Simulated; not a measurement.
Rows from a G0W0 calculation on P (layers cut from the bulk crystal) (G0W0 on PBE, plane waves, PAW; 8×10×1 mesh, 302 empty bands, screening to 48 eV), in eV. Spin-orbit coupling is left out.

| row | Σx | Σc | Vxc | Z |
| --- | --- | --- | --- | --- |
| A | -7.93 | -3.81 | -12.37 | 0.71 |
| B | -15.04 | 1.11 | -13.76 | 0.70 |
| C | -7.79 | -2.98 | -11.29 | 0.72 |
| D | -16.89 | 1.75 | -15.02 | 0.70 |

Q: Which rows are filled states and which are empty ones, and how can one tell?

Filled: B and D. Empty: A and C. The sign of Σc tells: for a filled state bare exchange, which holds its interaction with itself, lies below Vxc (Σx − Vxc is -1.3 eV or lower here) and screening gives part back as a positive Σc. For an empty state Σx lies above Vxc (+3.5 eV or more) and the Coulomb hole leaves Σc negative.

Measured cost: 53 s on 1 × NVIDIA H100 80GB HBM3 (shared by up to 6 runs) with 2 threads of AMD EPYC 7R13 (Zen 3), shared host (G0W0, PBE, P, 4 atoms, k-mesh 8×10×1, cutoff 420 eV, 302 empty bands, screening cutoff 48 eV, contour deformation).

[Runs of the session that timed out or met a known fault of the program may be left out.]

[Cells called generated may have been cut or substituted from an entry of the Crystallography Open Database or the Materials Project.]

[Hosts, paths, dates, database ids (printed as entryN), source tags and the programs' standing remarks are cut or masked in the printed files.]
